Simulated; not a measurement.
# H_i (bond centre, by O) (0) in a 72-atom cell of SnO2 (P4_2/mnm), part 2 of 2

One charge state (0) of a hydrogen interstitial in SnO2 (P4_2/mnm), run in a cell of 72 host atoms with 1 H put in.

Plane-wave PAW DFT, r2SCAN; relaxation and single points of a defect supercell.

So far: The structure; Relaxation, r2SCAN.

## Step 2: Relaxation, r2SCAN (continued)

Level of this step: plane-wave PAW DFT, r2SCAN; relaxation of all atoms of a defect supercell; PAW set soft_1.

Relaxation path:

```tsv
step	energy less that of the first step (eV)	largest force component (eV/Å)
1	0.0000	34.7367
2	-10.2728	9.8756
3	-12.6782	2.8666
4	-13.2405	1.0006
5	-13.4577	1.5473
6	-13.8153	1.7525
7	-14.1792	3.2892
8	-14.6251	3.3046
9	-15.0679	1.8239
10	-15.2059	0.6954
11	-15.2472	0.0918
12	-15.2481	0.0267
13	-15.2483	0.0088
```

The atoms that moved most (Å, from the sites as typed, ahead of the random displacement, the mean shift of all atoms taken out):

```tsv
atom	dx	dy	dz	length
H73	-0.249	-1.467	-0.005	1.488
O28	-0.210	-0.122	0.000	0.242
Sn25	-0.068	0.162	0.000	0.176
O9	0.116	0.095	0.000	0.150
O27	-0.032	0.098	0.000	0.103
Sn62	0.064	-0.045	-0.057	0.097
Sn68	0.063	-0.045	0.057	0.096
O35	-0.007	0.057	-0.024	0.063
```

The largest force component ends at 0.0088 eV/Å, within the tolerance of 0.02 eV/Å. The energy fell by 15.25 eV, counted from the randomly displaced start.

Neighbours of H73 at the end:

```tsv
atom	distance (Å)
O28	0.985
O9	2.081
O12	2.319
O18	2.328
Sn25	2.421
O29	2.496
O35	2.501
Sn62	2.577
Sn68	2.582
```

## Step 3: Levels and charges at this geometry

The relaxed structure is kept and the sampling changed to a 2×2×2 shifted mesh. This run also reports how far each state near the gap is spread, and the spin density at the nuclei.

The sampling is now a 2×2×2 shifted mesh.

q0_M1.point/input.yaml

```yaml
crystal:
  checkpoint: "../q0_M1.relax.run"
  host: checkpoint
basis:
  ecutwfc: 500
  xc_grid: 2
hamiltonian:
  xc: r2scan
  pseudopotentials: { kind: paw, paw: { folder: soft_1 } }
kpoints:
  mp_grid: { grid: [2, 2, 2], shift: [0.5, 0.5, 0.5] }
magnetization:
  spin_polarized: true
  initial_magnetization: 1
  spin_locking: { lock_magnetization: hard }
scf:
  occupations: { method: fermi_dirac, width: 0.01 }
  max_iter: 60
output:
  forces: true
  eigenvalues: true
  charged_corrections:
    epsilon: [4.6, 4.6, 4.91]
    static_epsilon: [13.48, 13.48, 10.42]
    defect_position: [0.326493, 0.673507, 0.5]
  eigenstates: { localisation: true }
  populations: true
  efg: {}
  band_densities: [{ bands: [v1, v1] }, { bands: [c1, c1] }]
  write_density: true
  write_potential: true
  volumetric_format: npy
checkpoint:
  read: "../q0_M1.relax.run"
  write: "../q0_M1.point.run"
  compress: false
  write_wavefunctions: false
  write_every: 100000
```

Launch:

```bash
$ dft run input.yaml --threads 8 --pin off --max-ram 15073MiB --backend cpu --events-out ev --progress --plain --runs-dir out
```

Numbers of over 12 decimals in the logs are rounded to 6 here.

What it wrote:

```text
[...]
crystal.checkpoint: the structure is that of <dir>, a `relax` run, at its step 13: its result, under r2scan at a charge of 0 e; 73 atoms read, 0 with a starting moment; crystal.structure_sha256 for this input is
Sn: output.efg is read without spin–orbit coupling, which moves field gradients at and beside such atoms by some per cent and up to a factor of two; PAW files take it under magnetization.noncollinear and magnetization.spin_orbit
[...]
Crystal: 73 atoms, lattice volume = 869.415 Å³
Basis set: ecut = 500 eV, 22119 PW (Γ), exchange–correlation on 144×144×144 points (8 copies of the dense FFT grid, shifted against one another)
Bands: 386, of which v1, the nominal top of the filled ones, is band 313 counted from 1 (312 counted from 0)
Symmetry: 1 space group operations
[...]
k-points: 4 of 8 (time reversal used)
[...]
Stability of the state it starts from, as read at its close in the collinear treatment: not read, because the mixer in use, unlike msr1, does not test its closes by its own steps (another_mixer); its run was given moments
Starting moments: Σ|m| = 1 μB on 73 of 73 sites; this step starts from the density that it was given
[...]
SCF iter   8: F=-172245.867051 eV  HF=-172245.867051 eV  |F-HF|=2.61e-8  |Δ(HF+E_count)|=   8.93e-9  Δρ=1.06e-6 (↑9.73e-7 ↓1.06e-6)  dr2=1.73e-8  dr2_τ=2.76e-10  dr2_m=1.40e-10  M=1.000 μB ∫|m|=1.055 μB  ethr=8.82e-12  ⟨swp⟩=8.0  Hψ=16641  notcnv=0
SCF 1 converged in 8 iterations: F = -172245.867051 eV  dr2 = 1.73e-8
[...]
this state was not tested for a lower state beside it, because the mixer in use, unlike msr1, does not test its closes by its own steps (another_mixer; see scf.mixing.algorithm and scf.lower_state_search)
SCF converged after 8 iterations
Magnetization: 1.0000 μB (313.0000 up, 312.0000 down)
Absolute magnetization: 1.0365 μB (∫|ρ↑−ρ↓|, with the PAW one-centre terms)
[...]
Per-site moments (μB) at R_I (Å): [(0.00763182, 0.848600), (0.00697293, 0.848371), (0.00842148, 0.848600), [... 70 left out ...]
Free energy (F): -172245.867051 eV
[...]
Internal energy: -172245.867051 eV  (E = F + TS)
E sigma→0 (E₀):  -172245.867051 eV
Fermi energy:    11.792623 (↑ 12.519918, ↓ 10.308516) eV
[...]
--- Forces (eV/Å), atoms counted from 1 ---
  atom   1  Sn     0.00076243    -0.00011576     0.00271134
  atom   2  Sn    -0.00364226     0.00584126    -0.00004215
  [... 22 atoms left out ...]
  atom  25  Sn    -0.00369085     0.00288730    -0.00168425
  [... 1 atom left out ...]
  atom  27  O      0.01146963    -0.00988336     0.00175539
  atom  28  O     -0.00912554     0.00894751    -0.00717037
  atom  29  O      0.00804696     0.00777336     0.01219571
  atom  30  O     -0.00703564    -0.00553978    -0.01930816
  [... 4 atoms left out ...]
  atom  35  O      0.00607641     0.00644902     0.01643251
  atom  36  O     -0.00680375    -0.00438689    -0.01038642
  [... 25 atoms left out ...]
  atom  62  Sn     0.00372878    -0.00558723    -0.00205907
  [... 5 atoms left out ...]
  atom  68  Sn     0.00605228    -0.00423542    -0.00023966
  [... 4 atoms left out ...]
  atom  73  H     -0.00746369    -0.00881033     0.00776386
  max |Σ_I F_I| component: 1.63e-3 eV/Å
--- PAW observables at the nuclei: V_zz in 10²¹ V/m², potentials from the cell's mean, atoms counted from 1 ---
  [... 48 lines on atoms farther from the defect left out ...]
  atom  25  Sn V_zz =    -6.846495   η = 0.1419   by run symmetry: allowed
            electrostatic potential = -8174.960207 V   contact ρ = 1310757.308429 e/Å³   contact ρ_s (e/Å³): all electrons +5.829674, valence +5.702593
  [... 2 lines on atoms farther from the defect left out ...]
  atom  27  O  V_zz =    -9.912456   η = 0.1179   by run symmetry: allowed
[...]
atom  28  O  V_zz =    +8.048015   η = 0.2641   by run symmetry: allowed
[...]
atom  29  O  V_zz =   -10.292442   η = 0.1151   by run symmetry: allowed
[...]
atom  30  O  V_zz =   -10.277103   η = 0.1264   by run symmetry: allowed
[...]
atom  35  O  V_zz =   -10.296898   η = 0.1193   by run symmetry: allowed
[...]
atom  36  O  V_zz =   -10.277247   η = 0.1199   by run symmetry: allowed
[...]
atom  62  Sn V_zz =    +9.584577   η = 0.0516   by run symmetry: allowed
[...]
atom  68  Sn V_zz =    +9.591841   η = 0.0430   by run symmetry: allowed
[...]
atom  73  H  V_zz =    +3.373016   η = 0.0887   by run symmetry: allowed
[...]
--- Band table (eV; the first three rows and the last of 8) ---
[...]
[... further k-points left out ...]
--- Löwdin populations: 73 sites ---
  site symbol       q [e]    m [muB]
     0     Sn     12.1637     0.0247
     1     Sn     12.1569     0.0228
  [... 22 atoms left out ...]
    24     Sn     12.1655     0.0272
  [... 1 atom left out ...]
    26      O      6.8684     0.0079
    27      O      6.7138     0.0076
    28      O      6.8691     0.0088
    29      O      6.8617     0.0086
  [... 4 atoms left out ...]
    34      O      6.8691     0.0088
    35      O      6.8617     0.0086
  [... 25 atoms left out ...]
    61     Sn     12.1683     0.0307
  [... 5 atoms left out ...]
    67     Sn     12.1682     0.0307
  [... 4 atoms left out ...]
    72      H      0.6151     0.0018
  spilling = 0.005019 (of n_electrons = 625.000000)
--- Band densities, each state counted as filled ---
  window                                       electrons  max residual (eV)  cut levels
  bands: [v1, v1]                    1.000000 + 1.000000             2.0e-4           0
  bands: [c1, c1]                    1.000000 + 1.000000             5.9e-5           0
```

Run time: 6.5 min. Hardware: 8 threads of Arm Neoverse N1, shared host; peak memory 11 GiB.

In the SCF lines HF is the Harris–Foulkes energy and dr2 the Hartree energy of the density residual, in eV; the loop may stop once dr2 is under the threshold and the program's other checks hold. Hψ counts applications of the Hamiltonian.

Under r2SCAN at a 2×2×2 shifted mesh the largest force component on this structure is 0.02 eV/Å.

States next to the filling edge at the first k-point, on the run's own zero (eigenstates.tsv). The participation number counts the atoms that a state is spread over, of 73; bands count from 0.

```tsv
spin	band	energy (eV)	occupation	participation	largest share on	share
down	306	8.369	1.00	32.4	O54	0.06
down	307	8.381	1.00	31.3	O11	0.07
down	308	8.461	1.00	33.0	O60	0.07
down	309	8.479	1.00	35.3	O58	0.05
down	310	8.500	1.00	35.6	O24	0.06
down	311	8.798	1.00	44.2	O60	0.03
down	312	11.820	0.00	69.9	Sn62	0.02
down	313	13.313	0.00	50.9	Sn68	0.05
down	314	13.374	0.00	52.4	Sn25	0.03
down	315	13.567	0.00	68.9	Sn62	0.02
down	316	14.111	0.00	61.7	Sn7	0.03
up	307	8.363	1.00	31.2	O11	0.07
up	308	8.443	1.00	32.9	O60	0.07
up	309	8.461	1.00	35.3	O58	0.05
up	310	8.482	1.00	35.5	O24	0.06
up	311	8.780	1.00	44.2	O60	0.03
up	312	11.772	1.00	69.8	Sn62	0.02
up	313	13.265	0.00	50.5	Sn68	0.05
up	314	13.328	0.00	52.0	Sn25	0.04
up	315	13.521	0.00	68.8	Sn62	0.02
up	316	14.065	0.00	61.7	Sn7	0.03
up	317	14.328	0.00	39.3	Sn62	0.07
```

Under r2SCAN at the first k-point of a 2×2×2 shifted mesh, the highest filled state is spin up, spread over 70 of 73 atoms, and the lowest empty one, 0.05 eV above it, is spin down, spread over 70 of 73 atoms.

Valence electrons by atom (Löwdin), nearest atoms first, with the excess over far atoms of the same element, which can also hold differences between inequivalent host sites (the log counts sites from 0):

```tsv
atom	distance from the centre (Å)	electrons	excess
O28	1.00	6.714	-0.150
Sn25	1.19	12.166	0.005
H73	1.49	0.615	-
O29	2.29	6.869	0.005
O35	2.30	6.869	0.005
O30	2.30	6.862	-0.002
O36	2.31	6.862	-0.002
Sn62	2.93	12.168	0.008
```

The atoms' spheres hold 0.58 of the 1 μB, none over 0.01 μB.

Isotropic hyperfine couplings from the contact spin densities (Fermi contact term with core polarisation, no dipolar part), the largest:

```tsv
atom	isotope	distance from the centre (Å)	contact spin density (e/Å³)	A (MHz)
Sn62	119Sn	2.93	6.64	-1648.1
Sn68	119Sn	2.93	6.63	-1647.2
Sn25	119Sn	1.19	5.83	-1448.0
Sn7	119Sn	4.15	5.58	-1385.8
Sn19	119Sn	3.36	5.52	-1370.7
Sn31	119Sn	3.36	5.52	-1370.5
Sn61	119Sn	4.11	5.38	-1337.2
Sn32	119Sn	3.85	5.38	-1335.5
Sn26	119Sn	3.84	5.37	-1334.6
Sn56	119Sn	5.32	5.35	-1328.0
```

Spin density in the ab plane at fractional z = 0.500, through the centre, with atoms of Sn and O and H within 0.45 Å of it.

Ten even steps from '0' (-0.39 × 1e-2 e/Å³) to '9' (2.30 × 1e-2 e/Å³), each cell a mean:
```
113211111111111221111111111
147521111111112573111111111
136411222111112563112211111
112112222211111221122222111
111121012221111111221122111
111221002321111112210022111
111222113211111112210122111
111122332111111112222221111
111112221133111111222212441
111111111288211111111113872
111111111255111111111112431
111111111111111111111111111
112311111111111232111111111
137731111111112894111111111
126521122111112662112211111
111112222211111111222222111
111122222221111112221122111
111221001221111112210022111
111222001211111112210122111
111122222111111112222221111
111122221134211111222112431
111111111268411111111113862
111111111134211111111112431
111111111111111111111111111
```
Columns run along a (9.5 Å), rows up along b (9.5 Å). Atoms in or near the plane, at fractional coordinates: Sn at (0.25, 0.24), O at (0.11, 0.41), O at (0.40, 0.10), Sn at (0.24, 0.77), O at (0.09, 0.91), O at (0.38, 0.58), Sn at (0.75, 0.25), O at (0.60, 0.41), O at (0.90, 0.10), Sn at (0.75, 0.75), O at (0.60, 0.91), O at (0.90, 0.60), H at (0.30, 0.52).

Valence density in the ab plane at fractional z = 0.500, through the centre, with atoms of Sn and O and H within 0.45 Å of it. It is the smooth field of the valence electrons, not physical close to the nuclei.

Ten even steps from '0' (0 e/Å³) to '9' (11 e/Å³), each cell a mean:
```
012100000000000111000000000
025510000000001353000000000
024410000000001353000000000
001100110000000111000000000
000003662000000000034300000
000005983000000000169720000
000002541000000000147510000
000000000000000000011100000
000000000121000000000002320
000000000364100000000003641
000000001343000000000001320
000000001110000000000000000
001210000000000111000000000
014620000000001353000000000
014520000000001353000000000
001100000000000111000000000
000001331000000000035300000
000004884000000000169720000
000003773000000000147510000
000000221000000000011100000
000000000133100000000002430
000000000156200000000003641
000000000123100000000001320
000000000000000000000000000
```
Columns run along a (9.5 Å), rows up along b (9.5 Å). Atoms in or near the plane, at fractional coordinates: Sn at (0.25, 0.24), O at (0.11, 0.41), O at (0.40, 0.10), Sn at (0.24, 0.77), O at (0.09, 0.91), O at (0.38, 0.58), Sn at (0.75, 0.25), O at (0.60, 0.41), O at (0.90, 0.10), Sn at (0.75, 0.75), O at (0.60, 0.91), O at (0.90, 0.60), H at (0.30, 0.52).

Electrostatic potential energy in the ab plane at fractional z = 0.500, through the centre, with atoms of Sn and O and H within 0.45 Å of it. With pseudopotentials it is smooth inside the atoms' cores, unlike the true potential.

Ten even steps from '_' (-28 eV) to '@' (16 eV), each cell a mean:
```
%%**--==%%@@@@@@@@@@@@@@@@%%%%++==**@@@@@@@@@@@@@@@@%%
%%..____==@@@@@@@@@@@@@@@@@@**____..##@@@@@@@@@@@@@@@@
%%--____==##**####%%@@@@@@@@**..____**%%%%%%%%@@@@@@@@
@@%%++++**--::::--##%%@@@@@@@@**==++**==----**%%@@@@@@
@@@@@@##----%%##::++%%@@@@@@@@@@@@##----++--::**%%@@@@
@@@@@@##::**@@@@--==##@@@@@@@@@@%%**::##@@%%::++%%@@@@
@@@@@@##==::**++::++%%@@@@@@@@@@%%**::++%%**::**%%@@@@
@@@@@@%%##==::--++##%%@@@@@@@@@@@@%%++::::::==####%%@@
@@@@@@@@%%%%######--::--%%@@@@@@@@@@%%##**####::__::##
@@@@@@@@@@@@%%%%**______++@@@@@@@@@@@@@@@@@@##..____++
%%@@@@@@@@@@%%**::____..**%%%%@@@@@@@@@@@@@@@@==..::##
%%%%@@@@@@@@%%==__==++##%%%%%%%%@@@@@@@@@@@@@@@@%%%%%%
%%##----**@@@@##**%%%%%%%%%%%%++--**@@@@@@@@@@@@@@@@%%
%%==____..%%@@%%%%@@@@@@@@@@**____..##@@@@@@@@@@@@@@@@
@@++____::##%%%%%%%%@@@@@@@@**..____##%%%%%%%%@@@@@@@@
@@@@**++****====**%%%%@@@@@@@@**==****==----**%%@@@@@@
@@@@@@%%++::----::++%%@@@@@@@@@@@@##----**--::**%%@@@@
@@@@@@##--==@@@@==--##@@@@@@@@@@%%**::##@@%%::++%%@@@@
@@@@@@##----@@@@----##@@@@@@@@@@%%**::++%%**::**%%@@@@
@@@@@@%%**::::::::**##%%@@@@@@@@@@%%++::::::++####%%@@
@@@@@@@@%%##++++##++....==@@@@@@@@@@%%##**####::__::##
@@@@@@@@@@@@%%%%@@--____..%%@@@@@@@@@@@@@@@@##______++
%%@@@@@@@@@@@@@@@@**::..==%%%%@@@@@@@@@@@@@@@@==..::##
%%%%@@@@@@@@@@@@@@@@%%%%%%%%%%%%@@@@@@@@@@@@@@@@%%%%%%
```
Columns run along a (9.5 Å; values clipped at the 3rd and 97th percentile), rows up along b (9.5 Å). Atoms in or near the plane, at fractional coordinates: Sn at (0.25, 0.24), O at (0.11, 0.41), O at (0.40, 0.10), Sn at (0.24, 0.77), O at (0.09, 0.91), O at (0.38, 0.58), Sn at (0.75, 0.25), O at (0.60, 0.41), O at (0.90, 0.10), Sn at (0.75, 0.75), O at (0.60, 0.91), O at (0.90, 0.60), H at (0.30, 0.52).

From the caveats of place-levels on the r2SCAN run of this state at a 2×2×2 shifted mesh, each cut to its opening words:

- charge 0 (1 μB): a band-filling correction moves a carrier to the host's band edge, which changes its energy by -0.853 eV
- charge 0 (1 μB): its displacements don't fall off away from the defect: farther atoms stand 0.021 Å off the host's places
- charge 0 (1 μB): flagged: stability check not made

## Step 4: Summary of results

```
charge                                                                 : 0
total moment                                                           : 1.00 μB, locked in the input
energy gained in the first finished relaxation of this state as set up : 15.25 eV, from the start as set up
largest displacement from the places given at the start                : 1.49 Å
neighbours of H73                                                      : O 0.98, O 2.08, O 2.32, O 2.33, Sn 2.42, O 2.50, O 2.50 Å
highest filled state at the first k-point                              : spin up, spread over 70 of 73 atoms
lowest empty state at the first k-point                                : 0.05 eV above it, spin down, spread over 70 of 73 atoms
```

At charge 0 the cell relaxes by 15.25 eV from its start (a figure that depends in part on that start) in its first finished relaxation; after the last one (r2SCAN) atoms stand up to 1.49 Å from the places given at the start; at the first k-point the highest filled state is spread over 70 of 73 atoms and the lowest empty one lies 0.05 eV above it. place-levels (r2SCAN) holds charge 0 at 1 μB, and puts (+1/0) at 1.81 eV (with band filling) (no change of the lowest state) and (0/−1) at 1.80 eV (with band filling) (no change of the lowest state) above the valence top, with a gap of 1.80 eV. The energy fell by 15.248 eV from the randomly displaced start; against the sites as typed, H73 ends farthest off, by 1.49 Å, once the mean shift is taken out. H73 ends 1.49 Å from where it was put, so the defect's name tells the start alone. Under r2SCAN at a 2×2×2 shifted mesh, the place-levels run that reads this state adds a band-filling term of -0.85 eV, which it does where it finds carriers beyond a band edge of the host. Under r2SCAN the spin or a carrier reads as spread out; as far as it is, those hyperfine couplings shrink as the cell grows and aren't those of a centre alone. Keep in mind: r2SCAN makes the gap too small and tends to spread out bound carriers; spin–orbit coupling, which can matter with heavy atoms, is left out.

[Logs are printed without paths, hosts, clocks, repeated set-up lines and the standing remarks that a program may print on its own settings, such as how far it seeks lower states.]

[Hosts, paths, dates, database ids (printed as entryN), source tags and the programs' standing remarks are cut or masked in the printed files.]

[A defect's name tells the site on which it was built; relaxed atoms can leave that site.]

[For some hosts the program warned that the k-mesh of the response run may be too coarse for force constants and the static dielectric constant; such warnings are not shown here.]
